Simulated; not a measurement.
# Angle-resolved view of monolayer Ga2C3N6, part 2 of 4

Aim: the bands that angle-resolved photoemission would see on monolayer Ga2C3N6, and the vacuum level.

DFT, PBEsol, plane-wave PAW, default files, scalar-relativistic.

So far. Step 2 (The crystal that the slab is cut from): The largest force, 0.17 eV/Å, shows that the atoms would still move at this level, mesh and basis. At -2.6 GPa the cell is away from the equilibrium volume of this level: left free, it would shrink.

**3. Relaxing the atoms**

System of this step: Ga2C3N6. The cell holds 11 atoms: 6 N, 3 C and 2 Ga. Its edges and angles: a = 3.062 Å, b = 5.040 Å, c = 21.787 Å, α = 90.0°, β = 90.0°, γ = 90.0°. It derives from Ga2C3N6. How the cell was made: sheets cut from a layered crystal; 1 sheet. Regions: L1, 3 atoms (2 N and 1 C); L2, 1 atom (1 Ga); L3, 1 atom (1 N); in, 2 atoms (1 C and 1 N); rest, 4 atoms (1 Ga, 2 N and 1 C). Vacuum lies along c.

The cut or typed positions aren't at rest, and spectra shift with geometry, so the relaxation comes first. A dispersion term is on.

Input file input.yaml:

```yaml
crystal:
  lattice:
    - [3.062166893, 0.0, 0.0]
    - [0.0, 5.039550478, 0.0]
    - [0.0, 0.0, 21.7866793847]
  atoms:
    - { symbol: "N", position: [0.0, 0.707723337, 0.655752955] }
    - { symbol: C, position: [0.0, 0.463299796, 0.653075094] }
    - { symbol: "N", position: [0.0, 0.219341555, 0.652574302] }
    - { symbol: Ga, position: [0.5, 0.958300341, 0.63102598] }
    - { symbol: "N", position: [0.5, 0.936182576, 0.545652329] }
    - { symbol: C, position: [0.5, 0.07704518, 0.5] }
    - { symbol: "N", position: [0.5, 0.217907785, 0.454347671] }
    - { symbol: Ga, position: [0.5, 0.195790019, 0.36897402] }
    - { symbol: "N", position: [0.0, 0.934748806, 0.347425698] }
    - { symbol: C, position: [0.0, 0.690790565, 0.346924906] }
    - { symbol: "N", position: [0.0, 0.446367024, 0.344247045] }
kpoints:
  mp_grid: { grid: [10, 6, 1] }
scf:
  occupations: { method: fermi_dirac, width: 0.05 }
  n_extra_bands: 10
hamiltonian:
  xc: pbesol
  pseudopotentials: { kind: paw }
  dispersion: d3bj
output:
  forces: true
  write_potential: true
  volumetric_format: []
relax:
  f_tol: 0.03
  max_steps: 45
  cell: { fix: [c, alpha, beta] }
```

Run with:

```bash
dft run input.yaml --threads 2 --pin off --max-ram 6144MiB --backend cpu --events-out ev --progress --plain --runs-dir out
```

Numbers of over 12 decimals in the logs are rounded to 6 here.

Log:

```text
[...]
Crystal: 11 atoms, lattice volume = 336.211 Å³
Basis set: ecut = 420 eV, 6559 PW (Γ), exchange–correlation on 48×72×300 points (8 copies of the dense FFT grid, shifted against one another)
Bands: 44, of which v1, the nominal top of the filled ones, is band 34 counted from 1 (33 counted from 0)
Symmetry: 4 space group operations
[...]
k-points: 24 of 60
[...]
SCF iter   1: F=—  HF=-10497.211696 eV  |F-HF|=—  |Δ(HF+E_count)|=         —  Δρ=1.18e-2  dr2=1.08e0  ethr=1.77e-3  ⟨swp⟩=7.3  Hψ=4922  notcnv=0  defer=12
[...]
SCF iter   9: F=-10497.096640 eV  HF=-10497.096639 eV  |F-HF|=9.26e-7  |Δ(HF+E_count)|=   7.35e-7  Δρ=4.06e-6  dr2=3.40e-8  ethr=1.47e-10  ⟨swp⟩=9.1  Hψ=7199  notcnv=0
SCF 1 converged in 9 iterations: F = -10497.096640 eV  dr2 = 3.40e-8
[...]
relax step   1: F+E_penalty+E_count = -10497.09664041 eV  Δ(F+E_penalty+E_count) = +0.000e0 eV  max|allowed force component| = 1.697e-1 eV/Å  Δτ_max = 0.0000 Å  P = -1.560 GPa  Ω = 336.211 Å³  fix = [c, alpha, beta]  reactions: c -1.050 GPa; alpha -0.181 GPa/rad  (9 SCF iters, dr2 threshold 1.00e-7 eV, accepted)
Crystal: 11 atoms, lattice volume = 329.877 Å³
Basis set: ecut = 420 eV, 6407 PW (Γ), exchange–correlation on 48×72×300 points (8 copies of the dense FFT grid, shifted against one another)
[...]
iter 1 solved again at ethr=3.93e-5 eV; its pass at ethr=3.10e-3 eV (dr2=2.67e-2 eV) is discarded
[...]
SCF iter   7: F=-10497.158059 eV  HF=-10497.158058 eV  |F-HF|=9.34e-7  |Δ(HF+E_count)|=   2.87e-6  Δρ=8.70e-6  dr2=2.37e-7  ethr=1.62e-9  ⟨swp⟩=10.0  Hψ=7635  notcnv=0
SCF 2 converged in 7 iterations: F = -10497.158059 eV  dr2 = 2.37e-7
relax step   2: F+E_penalty+E_count = -10497.15805929 eV  Δ(F+E_penalty+E_count) = -6.142e-2 eV  max|allowed force component| = 1.147e-1 eV/Å  Δτ_max = 0.0211 Å  P = -0.517 GPa  Ω = 329.877 Å³  energy of the carried Pulay correction = +9.702e-3 eV  fix = [c, alpha, beta]  reactions: c -0.376 GPa; alpha -0.004 GPa/rad  (7 SCF iters, dr2 threshold 1.10e-6 eV, accepted)
Crystal: 11 atoms, lattice volume = 327.037 Å³
Basis set: ecut = 420 eV, 6355 PW (Γ), exchange–correlation on 48×72×300 points (8 copies of the dense FFT grid, shifted against one another)
[...]
SCF iter   7: F=-10497.170303 eV  HF=-10497.170302 eV  |F-HF|=7.15e-7  |Δ(HF+E_count)|=   1.63e-6  Δρ=7.24e-6  dr2=1.35e-7  ethr=1.42e-9  ⟨swp⟩=10.0  Hψ=7535  notcnv=0
SCF 3 converged in 7 iterations: F = -10497.170303 eV  dr2 = 1.35e-7
relax step   3: F+E_penalty+E_count = -10497.17030257 eV  Δ(F+E_penalty+E_count) = -1.224e-2 eV  max|allowed force component| = 4.309e-2 eV/Å  Δτ_max = 0.0293 Å  P = +0.094 GPa  Ω = 327.037 Å³  energy of the carried Pulay correction = +1.411e-2 eV  fix = [c, alpha, beta]  reactions: c +0.076 GPa; alpha +0.021 GPa/rad  (7 SCF iters, dr2 threshold 9.69e-7 eV, accepted)
[... from here on, the SCF cycles and remarks between the steps are left out ...]
relax step   4: F+E_penalty+E_count = -10497.17066804 eV  Δ(F+E_penalty+E_count) = -3.655e-4 eV  max|allowed force component| = 3.350e-2 eV/Å  Δτ_max = 0.0086 Å  P = +0.030 GPa  Ω = 327.185 Å³  energy of the carried Pulay correction = +1.388e-2 eV  fix = [c, alpha, beta]  reactions: c +0.039 GPa; alpha +0.016 GPa/rad  (6 SCF iters, dr2 threshold 1.16e-7 eV, accepted)
relax step   5: F+E_penalty+E_count = -10497.17136273 eV  Δ(F+E_penalty+E_count) = -6.947e-4 eV  max|allowed force component| = 7.695e-2 eV/Å  Δτ_max = 0.0327 Å  P = +0.023 GPa  Ω = 327.370 Å³  energy of the carried Pulay correction = +1.359e-2 eV  fix = [c, alpha, beta]  reactions: c +0.015 GPa; alpha +0.074 GPa/rad  (8 SCF iters, dr2 threshold 7.01e-8 eV, accepted)
relax step   6: F+E_penalty+E_count = -10497.17175557 eV  Δ(F+E_penalty+E_count) = -3.928e-4 eV  max|allowed force component| = 1.243e-2 eV/Å  Δτ_max = 0.0202 Å  P = +0.003 GPa  Ω = 327.381 Å³  energy of the carried Pulay correction = +1.358e-2 eV  fix = [c, alpha, beta]  reactions: c +0.019 GPa; alpha +0.022 GPa/rad  (7 SCF iters, dr2 threshold 3.70e-7 eV, accepted)
relax step   7: F+E_penalty+E_count = -10497.17204073 eV  Δ(F+E_penalty+E_count) = -2.852e-4 eV  max|allowed force component| = 6.008e-2 eV/Å  Δτ_max = 0.0372 Å  P = -0.020 GPa  Ω = 327.389 Å³  energy of the carried Pulay correction = +1.356e-2 eV  fix = [c, alpha, beta]  reactions: c -0.010 GPa; alpha -0.030 GPa/rad  (10 SCF iters, accepted)
relax step   8: F+E_penalty+E_count = -10497.17212854 eV  Δ(F+E_penalty+E_count) = -8.780e-5 eV  max|allowed force component| = 3.302e-2 eV/Å  Δτ_max = 0.0228 Å  P = -0.000 GPa  Ω = 327.427 Å³  energy of the carried Pulay correction = +1.351e-2 eV  fix = [c, alpha, beta]  reactions: c +0.038 GPa; alpha -0.010 GPa/rad  (7 SCF iters, dr2 threshold 2.26e-7 eV, accepted)
relax step   9: F+E_penalty+E_count = -10497.17220761 eV  Δ(F+E_penalty+E_count) = -7.907e-5 eV  max|allowed force component| = 8.719e-3 eV/Å  Δτ_max = 0.0146 Å  P = +0.001 GPa  Ω = 327.417 Å³  energy of the carried Pulay correction = +1.352e-2 eV  fix = [c, alpha, beta]  reactions: c +0.005 GPa; alpha -0.002 GPa/rad  (7 SCF iters, dr2 threshold 6.82e-8 eV, accepted)
relax step  10: F+E_penalty+E_count = -10497.15999386 eV  Δ(F+E_penalty+E_count) = +1.221e-2 eV  max|allowed force component| = 8.997e-3 eV/Å  Δτ_max = 0.0000 Å  P = -0.051 GPa  Ω = 327.417 Å³  fix = [c, alpha, beta]  reactions: c -0.016 GPa; alpha -0.010 GPa/rad  stress off target by 7.69e-2 GPa on what of the cell is left free  SCF on the basis re-selected at this cell (its energy is not comparable with the rows above)  (7 SCF iters)
relax step  11: F+E_penalty+E_count = -10497.16093456 eV  Δ(F+E_penalty+E_count) = -9.407e-4 eV  max|allowed force component| = 1.231e-2 eV/Å  Δτ_max = 0.0077 Å  P = +0.039 GPa  Ω = 326.822 Å³  energy of the carried Pulay correction = +9.362e-4 eV  fix = [c, alpha, beta]  reactions: c +0.009 GPa; alpha +0.011 GPa/rad  (7 SCF iters, dr2 threshold 1.48e-8 eV, accepted)
relax step  12: F+E_penalty+E_count = -10497.16059268 eV  Δ(F+E_penalty+E_count) = +3.419e-4 eV  max|allowed force component| = 5.000e-3 eV/Å  Δτ_max = 0.0055 Å  P = +0.009 GPa  Ω = 327.084 Å³  energy of the carried Pulay correction = +5.355e-4 eV  fix = [c, alpha, beta]  reactions: c +0.004 GPa; alpha +0.001 GPa/rad  (7 SCF iters, dr2 threshold 1.09e-8 eV, accepted)
[...]
SCF iter   1: F=—  HF=-10497.160155 eV  |F-HF|=—  |Δ(HF+E_count)|=         —  Δρ=4.23e-6  dr2=1.05e-8  ethr=1.76e-7  ⟨swp⟩=4.0  Hψ=8391  notcnv=0
eigensolver tolerance schedule: the retry pair's looser diagonalisation over-reported the residual by 11459.08 of it (diagonalisation noise at 1.87 of the residual, at the tolerance the schedule requests for it); recorded, not acted on — ethr = c·dr2/N_el stays at c = 1.0e-1
[...]
SCF iter   2: F=—  HF=-10497.160130 eV  |F-HF|=—  |Δ(HF+E_count)|=   2.51e-5  Δρ=1.46e-6  dr2=6.43e-9  ethr=1.54e-11  ⟨swp⟩=3.5  Hψ=2701  notcnv=0
[...]
SCF iter   5: F=-10497.160130 eV  HF=-10497.160130 eV  |F-HF|=2.55e-11  |Δ(HF+E_count)|=  1.87e-10  Δρ=1.11e-7  dr2=4.77e-11  ethr=1.00e-12  ⟨swp⟩=11.0  Hψ=6119  notcnv=0
SCF 13 converged in 5 iterations: F = -10497.160130 eV  dr2 = 4.77e-11
relax step  13: F+E_penalty+E_count = -10497.16012957 eV  Δ(F+E_penalty+E_count) = +4.631e-4 eV  max|allowed force component| = 5.025e-3 eV/Å  Δτ_max = 0.0000 Å  P = +0.008 GPa  Ω = 327.084 Å³  fix = [c, alpha, beta]  reactions: c +0.004 GPa; alpha +0.001 GPa/rad  stress off target by 1.17e-2 GPa on what of the cell is left free  SCF on the basis re-selected at this cell (its energy is not comparable with the rows above)  (5 SCF iters)
[...]
WARN: The output density's exchange-correlation potential varies sharply where the density is thin. Do not read a vacuum level from v_tot or v_xc, or from such a field of the output density. On a cell that repeats whose density bears no net charge and no dipole along the vacuum's axis use v_es (v_loc + v_h of the components); under efield.dipole_correction with no amplitude use v_es + v_field, which holds any externa [...]
SCF converged after 5 iterations
Free energy (F): -10497.160130 eV
[...]
Internal energy: -10497.146397 eV  (E = F + TS)
E sigma→0 (E₀):  -10497.153263 eV
Entropy (-TS):   -0.013733 eV (-1.248 meV/atom)
Fermi energy:    -0.665043 eV
[...]
--- Forces (eV/Å), atoms counted from 1 ---
  atom   1  N      0.00000000     0.00345136     0.00345832
  atom   2  C      0.00000000    -0.00001395     0.00101776
  atom   3  N      0.00000000    -0.00336900     0.00240187
  atom   4  Ga     0.00000000    -0.00044105    -0.00502505
  atom   5  N      0.00000000    -0.00016011    -0.00071504
  atom   6  C      0.00000000     0.00000000     0.00000000
  atom   7  N      0.00000000     0.00016011     0.00071504
  atom   8  Ga     0.00000000     0.00044105     0.00502505
  atom   9  N      0.00000000     0.00336900    -0.00240187
  atom  10  C      0.00000000     0.00001395    -0.00101776
  atom  11  N      0.00000000    -0.00345136    -0.00345832
  max |Σ_I F_I| component: 4.34e-19 eV/Å
--- Stress (GPa, compression-positive) ---
        0.007312      -0.000000      -0.000000
       -0.000000       0.011691      -0.001195
       -0.000000      -0.001198       0.003778
  P = ⅓ Tr σ = 0.0076 GPa (0.076 kbar)
--- Band table (eV; the first three rows and the last of 24) ---
  k-point 0: bands = [... 30 lower, -2.1138, -1.9695, -1.9692, -0.5929, 2.2203, 2.2238, 2.3876, 2.7998, ... 6 higher]
  k-point 1: bands = [... 30 lower, -2.3087, -2.2753, -2.0568, -0.5529, 2.4323, 2.5570, 2.6247, 3.1457, ... 6 higher]
  k-point 2: bands = [... 30 lower, -2.9367, -2.8499, -1.9409, -0.5131, 2.9690, 3.0741, 3.4881, 3.9492, ... 6 higher]
  k-point 23: bands = [... 30 lower, -3.4396, -2.9083, -2.0745, -1.8134, 2.0268, 2.1281, 3.9891, 4.1247, ... 6 higher]
--- Relaxed structure (11 steps of the walk, 11 accepted, 2 SCFs on fresh bases) ---
  F+E_penalty+E_count = -10497.16012957 eV   max|allowed force component| = 5.025e-3 eV/Å   (the final SCF, on the basis selected at the relaxed cell)
  cell:  # Å, volume = 327.0844 Å³
    - [3.000844, 0.0, 0.0]
    - [0.0, 5.002941, 0]
    - [0.0, 0, 21.7866793847]
  atoms:
    - { symbol: N, position: [0, 0.683399, 0.651629] }
    - { symbol: C, position: [0, 0.437743, 0.649514] }
    - { symbol: N, position: [0, 0.192840, 0.649538] }
    - { symbol: Ga, position: [0.500000, 0.933342, 0.627492] }
    - { symbol: N, position: [0.500000, 0.918875, 0.542543] }
    - { symbol: C, position: [0.500000, 0.077045, 0.500000] }
    - { symbol: N, position: [0.500000, 0.235215, 0.457457] }
    - { symbol: Ga, position: [0.500000, 0.220749, 0.372508] }
    - { symbol: N, position: [0, 0.961250, 0.350462] }
    - { symbol: C, position: [0, 0.716348, 0.350486] }
    - { symbol: N, position: [0, 0.470691, 0.348371] }
```

Elapsed: 2.5 min, on 2 threads of Arm Neoverse V1, shared host; peak memory 0.74 GiB; 4.9 min of CPU time.

Relaxation path:

| step | energy less that of the first step (eV) | largest force component (eV/Å) | pressure (GPa) | volume (Å³) |
| --- | --- | --- | --- | --- |
| 1 | 0.0000 | 0.1697 | -1.56 | 336.21 |
| 2 | -0.0614 | 0.1147 | -0.52 | 329.88 |
| 3 | -0.0737 | 0.0431 | 0.09 | 327.04 |
| 4 | -0.0740 | 0.0335 | 0.03 | 327.18 |
| 5 | -0.0747 | 0.0770 | 0.02 | 327.37 |
| 6 | -0.0751 | 0.0124 | 0.00 | 327.38 |
| 7 | -0.0754 | 0.0601 | -0.02 | 327.39 |
| 8 | -0.0755 | 0.0330 | 0.00 | 327.43 |
| 9 | -0.0756 | 0.0087 | 0.00 | 327.42 |
| 10* | -0.0634 | 0.0090 | -0.05 | 327.42 |
| 11 | -0.0643 | 0.0123 | 0.04 | 326.82 |
| 12 | -0.0640 | 0.0050 | 0.01 | 327.08 |
| 13* | -0.0635 | 0.0050 | 0.01 | 327.08 |

Relaxation steps marked * repeat the geometry before them on a plane-wave basis chosen anew for their cell, so energy and pressure can jump there.

Forces are held to the 4 operations that the run works with; a distortion that breaks them can't arise in this run.

| cell as run | before | after | change |
| --- | --- | --- | --- |
| a (Å) | 3.062 | 3.001 | -2.0 % |
| b (Å) | 5.040 | 5.003 | -0.7 % |

The atoms that moved most (Å, along periodic axes as changes of fractional coordinates times the final cell, across vacuum about the mean position):

| atom | dx | dy | dz | length |
| --- | --- | --- | --- | --- |
| N1 | 0.000 | -0.122 | -0.090 | 0.151 |
| N11 | 0.000 | 0.122 | 0.090 | 0.151 |
| C2 | 0.000 | -0.128 | -0.078 | 0.150 |
| C10 | 0.000 | 0.128 | 0.078 | 0.150 |
| N3 | 0.000 | -0.133 | -0.066 | 0.148 |
| N9 | 0.000 | 0.133 | 0.066 | 0.148 |
| Ga8 | 0.000 | 0.125 | 0.077 | 0.147 |
| Ga4 | 0.000 | -0.125 | -0.077 | 0.147 |

This step gave:

* free energy: -10497.1601 eV
* energy at zero smearing: -10497.1533 eV
* smearing term TS: 0.01373 eV
* Fermi energy: -0.6650 eV
* pressure: 0.007594 GPa
* work function, upper face: 4.793 eV
* work function, lower face: 4.793 eV

The relaxation ends with a largest force component of 0.0050 eV/Å.

**4. Layer-resolved bands, DOS and potential**

The main run: bands along the zone's path, the projected DOS and the planar potential.

Input file input.yaml:

```yaml
crystal:
  lattice:
    - [3.0008442666, 0.0, 0.0]
    - [0.0, 5.0029405984, 0.0]
    - [0.0, 0.0, 21.7866793847]
  atoms:
    - { symbol: "N", position: [0.0, 0.683399495, 0.6516288106] }
    - { symbol: C, position: [0.0, 0.4377427452, 0.6495137494] }
    - { symbol: "N", position: [0.0, 0.1928402179, 0.6495375467] }
    - { symbol: Ga, position: [0.5, 0.9333416405, 0.6274919367] }
    - { symbol: "N", position: [0.5, 0.9188754747, 0.5425433309] }
    - { symbol: C, position: [0.5, 0.0770451804, 0.5] }
    - { symbol: "N", position: [0.5, 0.235214886, 0.4574566691] }
    - { symbol: Ga, position: [0.5, 0.2207487202, 0.3725080633] }
    - { symbol: "N", position: [0.0, 0.9612501428, 0.3504624533] }
    - { symbol: C, position: [0.0, 0.7163476155, 0.3504862506] }
    - { symbol: "N", position: [0.0, 0.4706908658, 0.3483711894] }
kpoints:
  mp_grid: { grid: [12, 8, 1] }
scf:
  occupations: { method: fermi_dirac, width: 0.05 }
  n_extra_bands: 10
hamiltonian:
  xc: pbesol
  pseudopotentials: { kind: paw }
output:
  forces: true
  write_potential: true
  volumetric_format: []
  efg: { contact_densities: true }
  dos:
    projected: true
    de: 0.05
    e_range: [-30, 12]
    method: { smearing: { sigma: 0.15, scheme: gaussian } }
  eigenstates:
    kpoints:
      - [0.5, 0.0, 0.0]
      - [0.45833333, 0.0, 0.0]
      - [0.41666667, 0.0, 0.0]
      - [0.375, 0.0, 0.0]
      - [0.33333333, 0.0, 0.0]
      - [0.29166667, 0.0, 0.0]
      # [... 28 more points ...]
      - [0.5, 0.16666667, 0.0]
      - [0.5, 0.08333333, 0.0]
    e_range: [-8.0, 4.0]
    unfold:
      supercell_matrix: [[1, 0, 0], [0, 1, 0], [0, 0, 1]]
      layers:
        axis: 3
        edges: [0.164773, 0.436749, 0.436849, 0.56315, 0.56325, 0.835226]
```

Log:

```text
[...]
Crystal: 11 atoms, lattice volume = 327.084 Å³
Basis set: ecut = 420 eV, 6347 PW (Γ), exchange–correlation on 48×72×300 points (8 copies of the dense FFT grid, shifted against one another)
Bands: 44, of which v1, the nominal top of the filled ones, is band 34 counted from 1 (33 counted from 0)
Symmetry: 4 space group operations
[...]
k-points: 35 of 96
[...]
SCF iter   1: F=—  HF=-10496.457488 eV  |F-HF|=—  |Δ(HF+E_count)|=         —  Δρ=1.20e-2  dr2=1.08e0  ethr=1.77e-3  ⟨swp⟩=7.3  Hψ=7263  notcnv=0  defer=22
[...]
SCF iter   9: F=-10496.305738 eV  HF=-10496.305738 eV  |F-HF|=2.71e-7  |Δ(HF+E_count)|=   5.29e-7  Δρ=2.60e-6  dr2=1.06e-8  ethr=1.47e-10  ⟨swp⟩=20.0  Hψ=12361  notcnv=0
SCF 1 converged in 9 iterations: F = -10496.305738 eV  dr2 = 1.06e-8
[...]
NSCF: frozen V_eff on 36 k-points
[...]
SCF converged after 9 iterations
Free energy (F): -10496.305738 eV
[...]
Internal energy: -10496.288931 eV  (E = F + TS)
E sigma→0 (E₀):  -10496.297335 eV
Entropy (-TS):   -0.016807 eV (-1.528 meV/atom)
Fermi energy:    -0.693375 eV
[...]
--- Forces (eV/Å), atoms counted from 1 ---
  atom   1  N      0.00000000     0.01987955     0.00926093
  atom   2  C      0.00000000    -0.00353119     0.01790364
  atom   3  N      0.00000000    -0.00981486     0.00492335
  atom   4  Ga     0.00000000    -0.00117927     0.08888639
  atom   5  N      0.00000000    -0.00189327    -0.02405592
  atom   6  C      0.00000000     0.00000000     0.00000000
  atom   7  N      0.00000000     0.00189327     0.02405592
  atom   8  Ga     0.00000000     0.00117927    -0.08888639
  atom   9  N      0.00000000     0.00981486    -0.00492335
  atom  10  C      0.00000000     0.00353119    -0.01790364
  atom  11  N      0.00000000    -0.01987955    -0.00926093
  max |Σ_I F_I| component: 1.73e-18 eV/Å
--- PAW observables at the nuclei: V_zz in 10²¹ V/m², potentials from the cell's mean, atoms counted from 1 ---
  atom   1  N  V_zz =    -3.709135   η = 0.1950   by run symmetry: allowed
            electrostatic potential = -504.477371 V   contact ρ = 1403.467364 e/Å³
  atom   2  C  V_zz =    -3.458924   η = 0.4038   by run symmetry: allowed
            electrostatic potential = -403.985838 V   contact ρ = 862.146762 e/Å³
  atom   3  N  V_zz =    -3.474741   η = 0.1277   by run symmetry: allowed
            electrostatic potential = -504.476538 V   contact ρ = 1403.606856 e/Å³
  atom   4  Ga V_zz =    -3.317647   η = 0.9706   by run symmetry: allowed
            electrostatic potential = -4121.010788 V   contact ρ = 187021.765011 e/Å³
  atom   5  N  V_zz =    +2.580556   η = 0.3868   by run symmetry: allowed
            electrostatic potential = -505.443137 V   contact ρ = 1403.938579 e/Å³
  atom   6  C  V_zz =    -3.164858   η = 0.3530   by run symmetry: allowed
            electrostatic potential = -405.138524 V   contact ρ = 861.958219 e/Å³
  atom   7  N  V_zz =    +2.580556   η = 0.3868   by run symmetry: allowed
            electrostatic potential = -505.443137 V   contact ρ = 1403.938579 e/Å³
  atom   8  Ga V_zz =    -3.317647   η = 0.9706   by run symmetry: allowed
            electrostatic potential = -4121.010788 V   contact ρ = 187021.765011 e/Å³
  atom   9  N  V_zz =    -3.474741   η = 0.1277   by run symmetry: allowed
            electrostatic potential = -504.476538 V   contact ρ = 1403.606856 e/Å³
  atom  10  C  V_zz =    -3.458924   η = 0.4038   by run symmetry: allowed
            electrostatic potential = -403.985838 V   contact ρ = 862.146762 e/Å³
  atom  11  N  V_zz =    -3.709135   η = 0.1950   by run symmetry: allowed
            electrostatic potential = -504.477371 V   contact ρ = 1403.467364 e/Å³
--- Band table (eV; the first three rows and the last of 35) ---
  k-point 0: bands = [... 30 lower, -2.1357, -1.9624, -1.9621, -0.6361, 2.2227, 2.2237, 2.3863, 2.7958, ... 6 higher]
  k-point 1: bands = [... 30 lower, -2.1657, -2.1441, -2.1040, -0.6096, 2.3379, 2.4489, 2.4962, 2.9964, ... 6 higher]
  k-point 2: bands = [... 30 lower, -2.6196, -2.5599, -2.0271, -0.5715, 2.6791, 2.7822, 3.0187, 3.5227, ... 6 higher]
  k-point 34: bands = [... 30 lower, -3.4525, -2.9050, -2.0981, -1.8498, 2.0329, 2.1342, 3.9798, 4.0919, ... 6 higher]
```

Wall time 36 s (2 threads); peak memory 0.81 GiB; 72 s of CPU time.

This step gave:

- free energy: -10496.3057 eV
- energy at zero smearing: -10496.2973 eV
- smearing term TS: 0.01681 eV
- Fermi energy: -0.6934 eV
- zero of energy: Fermi level
- share of occupied states in no projected shell: 0.0052 of the occupied states in the window
- DOS at the Fermi level: 1.954 states/eV/cell
- work function, upper face: 4.829 eV
- work function, lower face: 4.829 eV

A(k,E), total over k along the path and E. Zero: Fermi level.

Ten even steps from '0' (0.0 eV⁻¹) to '9' (7.7 eV⁻¹), each cell a mean:
```
1111233322222235200000000131000000011
0000000012555530000000000002333000000
0000000003000000000000000000001300000
0000000030000000000000000000000010000
0000001300000000000000000000000020000
0000023000000000000000000000000003000
0000320000000011111100000000000000200
2223100001111110000111100000000000122
2210000110000000000000121000000000012
2222233222355522222222222333333333322
6666543346432244100000000000001112356
1100001342222334654322233332222222211
0000013100000001234553110001222210000
0000330000011111111003200000000000000
2223100002210011111121230000000000012
3432222331111100001001224322222222223
5431122111122234555552233443222235765
4457875444677764211114533566777897544
4443223458655411234444465445555532344
2223223431000133222222223310000001222
0001122222222223543334555542000022100
0000033212222221123332101245532320000
```
Columns: k along the path (Å⁻¹) from 0 to 3.35 (not evenly spaced); rows upwards: E (eV) from -7.7 to 3.7.

(Part 2 of 4 ends here.)

[Logs are printed without paths, hosts, clocks, repeated set-up lines and the standing remarks that a program may print on its own settings, such as how far it seeks lower states.]

[Hosts, paths, dates, database ids (printed as entryN), source tags and the programs' standing remarks are cut or masked in the printed files.]

[Maps of the electrostatic potential energy from the program leave out the sawtooth potential of an applied field or a dipole correction, so their vacuum need not be flat; work functions include it.]
